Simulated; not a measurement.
## Liquid Na2CO3 at 1100 K (174 atoms): a reference run and its variants

Density of this cell: 1.99 g/cm³. The cell holds 174 atoms: 29 C, 87 O and 58 Na. Cell: a = 13.697 Å, b = 13.697 Å, c = 13.697 Å, α = 90.0°, β = 90.0°, γ = 90.0°. 58 Na+, 29 CO3 2- placed at random, at 1.99 g/cm³; overlaps pushed apart, then 10 ps at 1500 K with harmonic planar carbonate ions with charges +1 on C and -1 on O; Joung-Cheatham ions (J. Phys. Chem. B 112, 9020 (2008)); charges of ions scaled by 0.8. Snapshot after 20 ps at 1100 K and fixed volume. The starting density is a measured one.

Geometry: as built.

Reference run: Kohn-Sham DFT, PBE, PAW (set soft_2), plane waves, cutoff 420 eV, Γ point, gaussian smearing of 0.05 eV.

* r.m.s. force component: 2.368 eV/Å
* pressure: 6.177 GPa
* gap (highest filled to lowest empty level): 0.9234 eV
* SCF cycles: 11
* time: 28 s on 16 threads of Arm Neoverse V2, shared host

Variants, in no order:
A. functional LDA
B. cutoff 350 eV
C. support functions high

**Question.** Rank the variants by how far their forces lie from the reference's, least first.

C, B, A.

| variant | Δ force, r.m.s. (meV/Å) | share of r.m.s. force (%) |
| --- | --- | --- |
| C. support functions high | 5.75 | 0.243 |
| B. cutoff 350 eV | 28.6 | 1.21 |
| A. functional LDA | 321 | 13.6 |

[Hosts, paths, dates, database ids (printed as entryN), source tags and the programs' standing remarks are cut or masked in the printed files.]
